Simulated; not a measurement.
## Sr_Al in Al2O3 (R-3c), charge +1

One charge state (+1) of a substitutional impurity in Al2O3 (R-3c), run in a cell of 80 host atoms with 1 Al taken out and 1 Sr put in.

Main program and level: unnamed code; plane-wave PAW DFT, PBEsol; relaxation and single points of a defect supercell at fixed charge in a uniform background.

## (1) Set-up

The cell holds 80 atoms: 31 Al, 1 Sr and 48 O. Its edges and angles: a = 10.278 Å, b = 10.278 Å, c = 10.278 Å, α = 55.3°, β = 55.3°, γ = 55.3°. It derives from Al2O3 (space group R-3c). Nearest the centre at fractional (0.426, 0.426, 0.426): Sr2 at 0.00 Å, O49 at 1.86 Å, O20 at 1.86 Å, O26 at 1.86 Å, O47 at 1.97 Å, O25 at 1.97 Å, O18 at 1.97 Å, Al1 at 2.66 Å. The cell carries charge +1.

Screening for the image-charge correction: ε∞ = (3.29, 3.29, 3.26), ε0 = (9.66, 9.66, 11.75), from a response run on this crystal (DFPT, PBEsol) at that run's own cell.

The cell's shortest repeat is 9.5 Å.

## (2) Relaxation, PBEsol

Each atom starts 0.05 Å or so off its site in a random direction: a symmetric start keeps its symmetry, and would miss off-centre moves and Jahn–Teller distortions. Forces are taken at one point at (¼, ¼, ¼). The cell holds 1 electron fewer than the neutral one, with a uniform background that keeps it neutral on the whole.

Input file qp1.relax/input.yaml:

```yaml
crystal:
  lattice:
    - [4.77330533, 2.75586912, 8.67524507]
    - [-4.77330533, 2.75586912, 8.67524507]
    - [0.0, -5.51173823, 8.67524507]
  atoms:
    - { symbol: Al, position: [0.3239766, 0.3239766, 0.3239766] }
    - { symbol: Sr, position: [0.4260234, 0.4260234, 0.4260234] }
    - { symbol: Al, position: [0.0739766, 0.0739766, 0.0739766] }
    - { symbol: Al, position: [0.1760234, 0.1760234, 0.1760234] }
    - { symbol: O, position: [0.22208415, 0.02791585, 0.375] }
    - { symbol: O, position: [0.47208415, 0.125, 0.27791585] }
    - { symbol: O, position: [0.02791585, 0.375, 0.22208415] }
    - { symbol: O, position: [0.375, 0.22208415, 0.02791585] }
    - { symbol: O, position: [0.125, 0.27791585, 0.47208415] }
    - { symbol: O, position: [0.27791585, 0.47208415, 0.125] }
    - { symbol: Al, position: [0.3239766, 0.3239766, 0.8239766] }
    - { symbol: Al, position: [0.4260234, 0.4260234, 0.9260234] }
    - { symbol: Al, position: [0.0739766, 0.0739766, 0.5739766] }
    - { symbol: Al, position: [0.1760234, 0.1760234, 0.6760234] }
    - { symbol: O, position: [0.22208415, 0.02791585, 0.875] }
    - { symbol: O, position: [0.47208415, 0.125, 0.77791585] }
    - { symbol: O, position: [0.02791585, 0.375, 0.72208415] }
    - { symbol: O, position: [0.375, 0.22208415, 0.52791585] }
    - { symbol: O, position: [0.125, 0.27791585, 0.97208415] }
    - { symbol: O, position: [0.27791585, 0.47208415, 0.625] }
    - { symbol: Al, position: [0.3239766, 0.8239766, 0.3239766] }
    - { symbol: Al, position: [0.4260234, 0.9260234, 0.4260234] }
    - { symbol: Al, position: [0.0739766, 0.5739766, 0.0739766] }
    - { symbol: Al, position: [0.1760234, 0.6760234, 0.1760234] }
    - { symbol: O, position: [0.22208415, 0.52791585, 0.375] }
    - { symbol: O, position: [0.47208415, 0.625, 0.27791585] }
    - { symbol: O, position: [0.02791585, 0.875, 0.22208415] }
    - { symbol: O, position: [0.375, 0.72208415, 0.02791585] }
    - { symbol: O, position: [0.125, 0.77791585, 0.47208415] }
    - { symbol: O, position: [0.27791585, 0.97208415, 0.125] }
    - { symbol: Al, position: [0.3239766, 0.8239766, 0.8239766] }
    - { symbol: Al, position: [0.4260234, 0.9260234, 0.9260234] }
    - { symbol: Al, position: [0.0739766, 0.5739766, 0.5739766] }
    - { symbol: Al, position: [0.1760234, 0.6760234, 0.6760234] }
    - { symbol: O, position: [0.22208415, 0.52791585, 0.875] }
    - { symbol: O, position: [0.47208415, 0.625, 0.77791585] }
    - { symbol: O, position: [0.02791585, 0.875, 0.72208415] }
    - { symbol: O, position: [0.375, 0.72208415, 0.52791585] }
    - { symbol: O, position: [0.125, 0.77791585, 0.97208415] }
    - { symbol: O, position: [0.27791585, 0.97208415, 0.625] }
    - { symbol: Al, position: [0.8239766, 0.3239766, 0.3239766] }
    - { symbol: Al, position: [0.9260234, 0.4260234, 0.4260234] }
    - { symbol: Al, position: [0.5739766, 0.0739766, 0.0739766] }
    - { symbol: Al, position: [0.6760234, 0.1760234, 0.1760234] }
    - { symbol: O, position: [0.72208415, 0.02791585, 0.375] }
    - { symbol: O, position: [0.97208415, 0.125, 0.27791585] }
    - { symbol: O, position: [0.52791585, 0.375, 0.22208415] }
    - { symbol: O, position: [0.875, 0.22208415, 0.02791585] }
    - { symbol: O, position: [0.625, 0.27791585, 0.47208415] }
    - { symbol: O, position: [0.77791585, 0.47208415, 0.125] }
    - { symbol: Al, position: [0.8239766, 0.3239766, 0.8239766] }
    - { symbol: Al, position: [0.9260234, 0.4260234, 0.9260234] }
    - { symbol: Al, position: [0.5739766, 0.0739766, 0.5739766] }
    - { symbol: Al, position: [0.6760234, 0.1760234, 0.6760234] }
    - { symbol: O, position: [0.72208415, 0.02791585, 0.875] }
    - { symbol: O, position: [0.97208415, 0.125, 0.77791585] }
    - { symbol: O, position: [0.52791585, 0.375, 0.72208415] }
    - { symbol: O, position: [0.875, 0.22208415, 0.52791585] }
    - { symbol: O, position: [0.625, 0.27791585, 0.97208415] }
    - { symbol: O, position: [0.77791585, 0.47208415, 0.625] }
    - { symbol: Al, position: [0.8239766, 0.8239766, 0.3239766] }
    - { symbol: Al, position: [0.9260234, 0.9260234, 0.4260234] }
    - { symbol: Al, position: [0.5739766, 0.5739766, 0.0739766] }
    - { symbol: Al, position: [0.6760234, 0.6760234, 0.1760234] }
    - { symbol: O, position: [0.72208415, 0.52791585, 0.375] }
    - { symbol: O, position: [0.97208415, 0.625, 0.27791585] }
    - { symbol: O, position: [0.52791585, 0.875, 0.22208415] }
    - { symbol: O, position: [0.875, 0.72208415, 0.02791585] }
    - { symbol: O, position: [0.625, 0.77791585, 0.47208415] }
    - { symbol: O, position: [0.77791585, 0.97208415, 0.125] }
    - { symbol: Al, position: [0.8239766, 0.8239766, 0.8239766] }
    - { symbol: Al, position: [0.9260234, 0.9260234, 0.9260234] }
    - { symbol: Al, position: [0.5739766, 0.5739766, 0.5739766] }
    - { symbol: Al, position: [0.6760234, 0.6760234, 0.6760234] }
    - { symbol: O, position: [0.72208415, 0.52791585, 0.875] }
    - { symbol: O, position: [0.97208415, 0.625, 0.77791585] }
    - { symbol: O, position: [0.52791585, 0.875, 0.72208415] }
    - { symbol: O, position: [0.875, 0.72208415, 0.52791585] }
    - { symbol: O, position: [0.625, 0.77791585, 0.97208415] }
    - { symbol: O, position: [0.77791585, 0.97208415, 0.625] }
  host:
    repeats: [2, 2, 2]
    atoms:
      - { symbol: Al, position: [0.6479532, 0.6479532, 0.6479532] }
      - { symbol: Al, position: [0.8520468, 0.8520468, 0.8520468] }
      # ... 8 more atoms of the perfect host
total_charge: 1
basis:
  ecutwfc: 420
  xc_grid: 2
hamiltonian:
  xc: pbesol
  pseudopotentials: { kind: paw, paw: { folder: soft_1 }, xc_functional: pbe }
kpoints:
  mp_grid: { grid: [1, 1, 1], shift: [0.25, 0.25, 0.25] }
scf:
  occupations: { method: fixed }
  max_iter: 100
output:
  forces: true
  charged_corrections:
    epsilon: [3.29, 3.29, 3.26]
    static_epsilon: [9.66, 9.66, 11.75]
    defect_position: [0.426023, 0.426023, 0.426023]
relax:
  f_tol: 0.02
  max_steps: 80
  random_displacement: { amplitude: 0.05, seed: 2354 }
checkpoint:
  write: "../qp1.relax.run"
  compress: false
  write_wavefunctions: true
  write_every: 100000
```

Run with:

```bash
dft run input.yaml --threads 4 --pin off --max-ram 7536MiB --backend cpu --events-out ev --progress --plain --runs-dir out
```

Numbers of over 12 decimals in the logs are rounded to 6 here.

Log:

```text
[... repeated set-up lines and file paths are left out, and long positions are rounded to six places ...]
Engine: dft, aarch64-unknown-linux-gnu
Pseudopotentials: kind: paw
Pseudopotential: Al, paw, valence charge 3, recommended cutoff 420 eV (normal), soft_1/Al.paw
Pseudopotential: Sr, paw, valence charge 10, recommended cutoff 420 eV (normal), soft_1/Sr.paw
Pseudopotential: O, paw, valence charge 6, recommended cutoff 420 eV (normal), soft_1/O.paw
Functional definition: PBEsol
  exchange = pbesol_x
  correlation = pbesol_c
Crystal: 80 atoms, lattice volume = 684.717 Å³
Basis set: ecut = 420 eV, 13355 PW (Γ), exchange–correlation on 144×144×144 points (8 copies of the dense FFT grid, shifted against one another)
Bands: 275, of which v1, the nominal top of the filled ones, is band 195 counted from 1 (194 counted from 0)
Symmetry: 1 space group operations
k-points: 1
Non-local potential: Al, projectors of the file, l = 0: 2, l = 1: 2, l = 2: 1
Non-local potential: Sr, projectors of the file, l = 0: 3, l = 1: 2, l = 2: 2
Non-local potential: O, projectors of the file, l = 0: 2, l = 1: 2, l = 2: 1
PAW form: soft (Blöchl's): semilocal exchange-correlation on the pseudo side does not see the compensation charge
PAW frozen core: Al, regenerated for the run's functional, and the local potential with it (the file was generated under x = pbe(κ = 0.804, μ = 0.219515), c = pbe(β = 0.066725))
PAW frozen core: Sr, regenerated for the run's functional, and the local potential with it (the file was generated under x = pbe(κ = 0.804, μ = 0.219515), c = pbe(β = 0.066725))
PAW frozen core: O, regenerated for the run's functional, and the local potential with it (the file was generated under x = pbe(κ = 0.804, μ = 0.219515), c = pbe(β = 0.066725))
PAW one-centre angular grid: Al, 110 points (default); XC on 64 Gauss nodes
PAW one-centre angular grid: Sr, 110 points (default); XC on 64 Gauss nodes
PAW one-centre angular grid: O, 110 points (default); XC on 64 Gauss nodes
Initial density: superposition of atomic densities (chi_scale 0.1, normalization cell, long waves kept (reshape's long-wave potential 0.27 eV rms))
Initial wavefunctions: pseudopotential atomic-orbital guess
Functional: x = pbesol(κ = 0.804, μ = 0.123457), c = pbesol(β = 0.046)
SCF iter   1: F=—  HF=-46830.390891 eV  |F-HF|=—  |Δ(HF+E_count)|=         —  Δρ=1.24e-1  dr2=1.33e2  ethr=3.10e-3  ⟨swp⟩=7.0  Hψ=1049  notcnv=0  defer=76
preconditioner: auto → Resta (q_TF=auto, 2.484 Å⁻¹)  ε∞=3.3  [insulator: Δε(μ)=0.028 eV  Ē_g=18.297 eV  n_scr=174 (ndim 8)  ℏωp=28.0 eV  f_vac=0.000  ε∞_Penn≈3.3]
SCF iter   2: F=—  HF=-46794.978613 eV  |F-HF|=—  |Δ(HF+E_count)|=    3.54e1  Δρ=5.17e-2  dr2=1.45e1  ethr=3.10e-3  ⟨swp⟩=3.0  Hψ=488  notcnv=0  defer=77
SCF iter   3: F=—  HF=-46794.490640 eV  |F-HF|=—  |Δ(HF+E_count)|=   4.88e-1  Δρ=4.58e-2  dr2=1.25e1  ethr=3.10e-3  ⟨swp⟩=2.0  Hψ=481  notcnv=0  defer=77
SCF iter   4: F=—  HF=-46792.548148 eV  |F-HF|=—  |Δ(HF+E_count)|=    1.94e0  Δρ=3.46e-2  dr2=7.98e0  ethr=3.10e-3  ⟨swp⟩=2.0  Hψ=395  notcnv=0  defer=78
SCF iter   5: F=—  HF=-46793.208648 eV  |F-HF|=—  |Δ(HF+E_count)|=   6.61e-1  Δρ=3.85e-2  dr2=9.66e0  ethr=2.05e-3  ⟨swp⟩=2.0  Hψ=479  notcnv=0  defer=78
SCF iter   6: F=—  HF=-46792.327180 eV  |F-HF|=—  |Δ(HF+E_count)|=   8.81e-1  Δρ=3.15e-2  dr2=7.26e0  ethr=2.05e-3  ⟨swp⟩=2.0  Hψ=203  notcnv=0  defer=78
SCF iter   7: F=—  HF=-46792.605987 eV  |F-HF|=—  |Δ(HF+E_count)|=   2.79e-1  Δρ=3.22e-2  dr2=7.51e0  ethr=1.86e-3  ⟨swp⟩=2.0  Hψ=284  notcnv=0  defer=77
SCF iter   8: F=—  HF=-46792.207702 eV  |F-HF|=—  |Δ(HF+E_count)|=   3.98e-1  Δρ=2.82e-2  dr2=5.82e0  ethr=1.86e-3  ⟨swp⟩=2.0  Hψ=200  notcnv=0  defer=77
SCF iter   9: F=—  HF=-46792.139329 eV  |F-HF|=—  |Δ(HF+E_count)|=   6.84e-2  Δρ=2.82e-2  dr2=5.89e0  ethr=1.49e-3  ⟨swp⟩=2.0  Hψ=200  notcnv=0  defer=77
SCF iter  10: F=—  HF=-46791.951439 eV  |F-HF|=—  |Δ(HF+E_count)|=   1.88e-1  Δρ=2.19e-2  dr2=3.56e0  ethr=1.49e-3  ⟨swp⟩=1.0  Hψ=283  notcnv=0  defer=76
SCF iter  11: F=—  HF=-46791.874235 eV  |F-HF|=—  |Δ(HF+E_count)|=   7.72e-2  Δρ=2.26e-2  dr2=3.75e0  ethr=9.12e-4  ⟨swp⟩=2.0  Hψ=200  notcnv=0  defer=76
SCF iter  12: F=—  HF=-46791.804696 eV  |F-HF|=—  |Δ(HF+E_count)|=   6.95e-2  Δρ=3.26e-3  dr2=6.72e-2  ethr=9.12e-4  ⟨swp⟩=1.0  Hψ=199  notcnv=0  defer=76
SCF iter  13: F=—  HF=-46791.812311 eV  |F-HF|=—  |Δ(HF+E_count)|=   7.62e-3  Δρ=1.02e-2  dr2=7.18e-1  ethr=1.72e-5  ⟨swp⟩=2.0  Hψ=201  notcnv=0  defer=78
SCF iter  14: F=—  HF=-46791.808636 eV  |F-HF|=—  |Δ(HF+E_count)|=   3.68e-3  Δρ=8.78e-3  dr2=5.43e-1  ethr=1.72e-5  ⟨swp⟩=2.0  Hψ=200  notcnv=0  defer=77
SCF iter  15: F=—  HF=-46791.808668 eV  |F-HF|=—  |Δ(HF+E_count)|=   3.20e-5  Δρ=1.04e-2  dr2=7.56e-1  ethr=1.72e-5  ⟨swp⟩=3.0  Hψ=397  notcnv=0  defer=78
SCF iter  16: F=—  HF=-46791.800335 eV  |F-HF|=—  |Δ(HF+E_count)|=   8.33e-3  Δρ=2.10e-3  dr2=2.52e-2  ethr=1.72e-5  ⟨swp⟩=2.0  Hψ=200  notcnv=0  defer=77
SCF iter  17: F=—  HF=-46791.800102 eV  |F-HF|=—  |Δ(HF+E_count)|=   2.33e-4  Δρ=1.69e-3  dr2=1.84e-2  ethr=6.45e-6  ⟨swp⟩=2.0  Hψ=200  notcnv=0  defer=77
SCF iter  18: F=—  HF=-46791.799713 eV  |F-HF|=—  |Δ(HF+E_count)|=   3.90e-4  Δρ=1.80e-3  dr2=2.16e-2  ethr=4.72e-6  ⟨swp⟩=2.0  Hψ=200  notcnv=0  defer=77
SCF iter  19: F=—  HF=-46791.799477 eV  |F-HF|=—  |Δ(HF+E_count)|=   2.36e-4  Δρ=1.10e-3  dr2=8.60e-3  ethr=4.72e-6  ⟨swp⟩=1.0  Hψ=199  notcnv=0  defer=77
SCF iter  20: F=—  HF=-46791.799952 eV  |F-HF|=—  |Δ(HF+E_count)|=   4.75e-4  Δρ=1.23e-3  dr2=1.10e-2  ethr=2.20e-6  ⟨swp⟩=1.0  Hψ=275  notcnv=0  defer=77
SCF iter  21: F=—  HF=-46791.799839 eV  |F-HF|=—  |Δ(HF+E_count)|=   1.12e-4  Δρ=2.63e-4  dr2=4.94e-4  ethr=2.20e-6  ⟨swp⟩=1.0  Hψ=199  notcnv=0  defer=77
SCF iter  22: F=—  HF=-46791.799835 eV  |F-HF|=—  |Δ(HF+E_count)|=   4.53e-6  Δρ=3.96e-5  dr2=1.03e-5  ethr=1.27e-7  ⟨swp⟩=1.0  Hψ=199  notcnv=0  defer=77
SCF iter  23: F=—  HF=-46791.799835 eV  |F-HF|=—  |Δ(HF+E_count)|=   2.98e-8  Δρ=3.86e-5  dr2=1.06e-5  ethr=2.56e-9  ⟨swp⟩=4.0  Hψ=814  notcnv=0
SCF iter  24: F=-46791.799834 eV  HF=-46791.799835 eV  |F-HF|=2.03e-7  |Δ(HF+E_count)|=   2.02e-7  Δρ=6.13e-6  dr2=2.44e-7  ethr=2.56e-9  ⟨swp⟩=2.0  Hψ=673  notcnv=0
SCF 1 converged in 24 iterations: F = -46791.799834 eV  dr2 = 2.44e-7
  greatest PAW one-centre occupation: 0.992 electrons in one spin orbital (limit 2), on the Sr atom at site 1 (counted from 0), in its partial waves of l = 0
relax step   1: F+E_penalty+E_count = -46791.79983445 eV  Δ(F+E_penalty+E_count) = +0.000e0 eV  max|allowed force component| = 6.928e0 eV/Å  Δτ_max = 0.0000 Å  (24 SCF iters, dr2 threshold 1.00e-5 eV, accepted)
[... the SCF cycles and remarks between the steps are left out from here to the last step ...]
relax step   2: F+E_penalty+E_count = -46797.73319227 eV  Δ(F+E_penalty+E_count) = -5.933e0 eV  max|allowed force component| = 2.836e0 eV/Å  Δτ_max = 0.1960 Å  (14 SCF iters, dr2 threshold 1.00e-4 eV, accepted)
relax step   3: F+E_penalty+E_count = -46799.60892078 eV  Δ(F+E_penalty+E_count) = -1.876e0 eV  max|allowed force component| = 2.977e0 eV/Å  Δτ_max = 0.2000 Å  (12 SCF iters, dr2 threshold 1.00e-4 eV, accepted)
relax step   4: F+E_penalty+E_count = -46800.29184001 eV  Δ(F+E_penalty+E_count) = -6.829e-1 eV  max|allowed force component| = 8.090e-1 eV/Å  Δτ_max = 0.2000 Å  (15 SCF iters, dr2 threshold 1.00e-4 eV, accepted)
relax step   5: F+E_penalty+E_count = -46800.38000051 eV  Δ(F+E_penalty+E_count) = -8.816e-2 eV  max|allowed force component| = 2.864e-1 eV/Å  Δτ_max = 0.1073 Å  (15 SCF iters, dr2 threshold 4.83e-5 eV, accepted)
relax step   6: F+E_penalty+E_count = -46800.39815053 eV  Δ(F+E_penalty+E_count) = -1.815e-2 eV  max|allowed force component| = 4.093e-2 eV/Å  Δτ_max = 0.0266 Å  (11 SCF iters, dr2 threshold 6.06e-6 eV, accepted)
SCF iter   1: F=—  HF=-46800.398856 eV  |F-HF|=—  |Δ(HF+E_count)|=         —  Δρ=2.09e-3  dr2=3.76e-2  ethr=1.00e-5  ⟨swp⟩=5.0  Hψ=486  notcnv=0  defer=78
SCF iter   2: F=—  HF=-46800.474285 eV  |F-HF|=—  |Δ(HF+E_count)|=   7.54e-2  Δρ=1.33e-2  dr2=1.52e0  ethr=9.63e-6  ⟨swp⟩=3.0  Hψ=478  notcnv=0  defer=78  recentre
SCF iter   3: F=—  HF=-46800.399428 eV  |F-HF|=—  |Δ(HF+E_count)|=   7.49e-2  Δρ=2.92e-3  dr2=7.53e-2  ethr=9.63e-6  ⟨swp⟩=3.0  Hψ=396  notcnv=0  defer=78
SCF iter   4: F=—  HF=-46800.398801 eV  |F-HF|=—  |Δ(HF+E_count)|=   6.27e-4  Δρ=2.01e-3  dr2=3.56e-2  ethr=9.63e-6  ⟨swp⟩=1.0  Hψ=201  notcnv=0  defer=76
SCF iter   5: F=—  HF=-46800.398378 eV  |F-HF|=—  |Δ(HF+E_count)|=   4.23e-4  Δρ=5.84e-4  dr2=2.85e-3  ethr=9.13e-6  ⟨swp⟩=1.0  Hψ=201  notcnv=0  defer=74
SCF iter   6: F=—  HF=-46800.398328 eV  |F-HF|=—  |Δ(HF+E_count)|=   4.98e-5  Δρ=3.31e-4  dr2=9.59e-4  ethr=7.30e-7  ⟨swp⟩=1.0  Hψ=201  notcnv=0  defer=74
SCF iter   7: F=—  HF=-46800.398307 eV  |F-HF|=—  |Δ(HF+E_count)|=   2.13e-5  Δρ=5.40e-5  dr2=2.19e-5  ethr=2.46e-7  ⟨swp⟩=1.0  Hψ=201  notcnv=0  defer=74
SCF iter   8: F=—  HF=-46800.398727 eV  |F-HF|=—  |Δ(HF+E_count)|=   4.20e-4  Δρ=4.32e-5  dr2=1.50e-5  ethr=5.60e-9  ⟨swp⟩=1.0  Hψ=201  notcnv=0  defer=74
SCF iter   9: F=—  HF=-46800.398726 eV  |F-HF|=—  |Δ(HF+E_count)|=   1.15e-7  Δρ=5.37e-5  dr2=2.51e-5  ethr=3.84e-9  ⟨swp⟩=1.0  Hψ=201  notcnv=0  defer=74
SCF iter  10: F=—  HF=-46800.398726 eV  |F-HF|=—  |Δ(HF+E_count)|=   4.91e-7  Δρ=2.47e-5  dr2=5.42e-6  ethr=3.84e-9  ⟨swp⟩=1.0  Hψ=201  notcnv=0  defer=74
SCF iter  11: F=—  HF=-46800.398726 eV  |F-HF|=—  |Δ(HF+E_count)|=   1.02e-7  Δρ=4.04e-6  dr2=1.58e-7  ethr=1.39e-9  ⟨swp⟩=1.0  Hψ=201  notcnv=0  defer=74
SCF iter  12: F=-46800.398726 eV  HF=-46800.398726 eV  |F-HF|=1.18e-8  |Δ(HF+E_count)|=   3.17e-9  Δρ=1.28e-6  dr2=1.43e-8  ethr=2.56e-11  ⟨swp⟩=4.0  Hψ=815  notcnv=0
SCF 7 converged in 12 iterations: F = -46800.398726 eV  dr2 = 1.43e-8
relax step   7: F+E_penalty+E_count = -46800.39872589 eV  Δ(F+E_penalty+E_count) = -5.754e-4 eV  max|allowed force component| = 1.029e-2 eV/Å  Δτ_max = 0.0037 Å  (12 SCF iters, accepted)
NSCF: frozen V_eff on 1 k-points
the band table was solved once a step of the walk had ended and its energy, with any forces and stress, was formed, with the checks that follow a solve (1442 applications of the Hamiltonian). They found nothing against the state; [...]
SCF converged after 12 iterations
Free energy (F): -46800.398726 eV
Harris-Foulkes:  -46800.398726 eV  (|F-HF|=1.18e-8)
Internal energy: -46800.398726 eV  (E = F + TS)
E sigma→0 (E₀):  -46800.398726 eV
Fermi energy:    8.034576 eV
--- Per-component energies (eV) ---
  E_band       = 461.106868
  E_kinetic    = 9306.357318
  E_local      = -16072.315044  (includes V_loc(G=0)·N_el)
  E_nonlocal   = 3056.926947
  E_hartree    = 5984.902890
  E_xc         = -4812.183239
  E_vxc        = -5534.868272  (∫ρ·V_xc dr)
  E_paw        = -24362.225785  (= ΣΔE_a)
  E_vpaw       = -2264.837685  (= ΣTr[D̂ρ^β])
  E_aug_tail   = 0.037899  (compensation charges beyond the density's cutoff)
  E_ewald      = -19904.321190
  E_core_change = 2.421479  (= ΣΔE_core)
  E_smearing   = -0.000000  (= −TS)
  E_closure    = 0.000000  (closes the sum)
  E_deformation_potential = 18.982840  (in the stress; not in F)
  Σ components = -46800.398726   (vs F -46800.398726, Δ=0.00e0)
--- Forces (eV/Å), atoms counted from 1 ---
  atom   1  Al     0.00042562    -0.00055882     0.00165263
  atom   2  Sr     0.00063726    -0.00202956    -0.00421195
  [... 15 atoms left out ...]
  atom  18  O      0.00346265    -0.00146075    -0.00124597
  [... 1 atom left out ...]
  atom  20  O     -0.00143366    -0.00044392    -0.00132512
  [... 4 atoms left out ...]
  atom  25  O     -0.00107367    -0.00135361    -0.00036415
  atom  26  O      0.00351940     0.00850117     0.00200529
  [... 20 atoms left out ...]
  atom  47  O      0.00035221     0.00137091     0.00009113
  [... 1 atom left out ...]
  atom  49  O      0.00053020    -0.00133923     0.00177857
  [... 3 atoms left out ...]
  atom  53  Al    -0.00312601     0.00305577    -0.00593372
  [... 9 atoms left out ...]
  atom  63  Al    -0.00163088    -0.00771871    -0.00029192
  [... 17 atoms left out ...]
  max |Σ_I F_I| component: 8.93e-5 eV/Å
--- Charged-cell corrections in eV (Makov–Payne, q = +1.000 e, ε = [9.660, 9.660, 11.750]) ---
  F (periodic)     = -46800.398726  (uncorrected; the corrections below are reported, never added to it)
  E_corr1          = +0.228800  (monopole, q²α_M/2ε̄L, of the cell on which ε is isotropic)
  F Makov-Payne    = -46800.169926  (F + E_corr1; no measured alignment; for a localised charge, not one spread in a band: unchecked)
  no potential alignment in this run, which stands beside a crystal: run the host's input off dft write-host-input, and read the two finished runs by dft place-levels (neither reads a slab, a wire or a sheet, whose cell leaves a vacuum)
--- Band table (eV) ---
  k-point 0: bands = ["-22.9367", "-11.3591", "-10.8493", "-10.7401", [... 267 left out ...] "20.6687", "20.6827", "20.7926", "20.7937"]
--- Relaxed structure (7 steps of the walk, 7 accepted, 0 SCFs on fresh bases) ---
  F+E_penalty+E_count = -46800.39872589 eV   max|allowed force component| = 1.029e-2 eV/Å
  atoms:
    - { symbol: Al, position: [0.326517, 0.326688, 0.327314] }
    - { symbol: Sr, position: [0.443267, 0.443174, 0.443681] }
    [... 15 atoms left out ...]
    - { symbol: O, position: [0.378343, 0.207145, 0.530215] }
    [... 1 atom left out ...]
    - { symbol: O, position: [0.230459, 0.474537, 0.672989] }
    [... 4 atoms left out ...]
    - { symbol: O, position: [0.206957, 0.529569, 0.379167] }
    - { symbol: O, position: [0.474264, 0.672575, 0.231057] }
    [... 20 atoms left out ...]
    - { symbol: O, position: [0.529401, 0.378529, 0.207677] }
    [... 1 atom left out ...]
    - { symbol: O, position: [0.672377, 0.230312, 0.475302] }
    [... 3 atoms left out ...]
    - { symbol: Al, position: [0.576334, 0.064725, 0.574694] }
    [... 9 atoms left out ...]
    - { symbol: Al, position: [0.573793, 0.576542, 0.065330] }
    [... 17 atoms left out ...]
```

Wall time 2.3 min (4 threads of Arm Neoverse V1, shared host); peak memory 1.4 GiB; 5.8 min of CPU time.

(Continued in part 2 of 2.)

[Logs are printed without paths, hosts, clocks, repeated set-up lines and the standing remarks that a program may print on its own settings, such as how far it seeks lower states.]

[Hosts, paths, dates, database ids (printed as entryN), source tags and the programs' standing remarks are cut or masked in the printed files.]

[A defect's name tells the site on which it was built; relaxed atoms can leave that site.]

[For some hosts the program warned that the k-mesh of the response run may be too coarse for force constants and the static dielectric constant; such warnings are not shown here.]
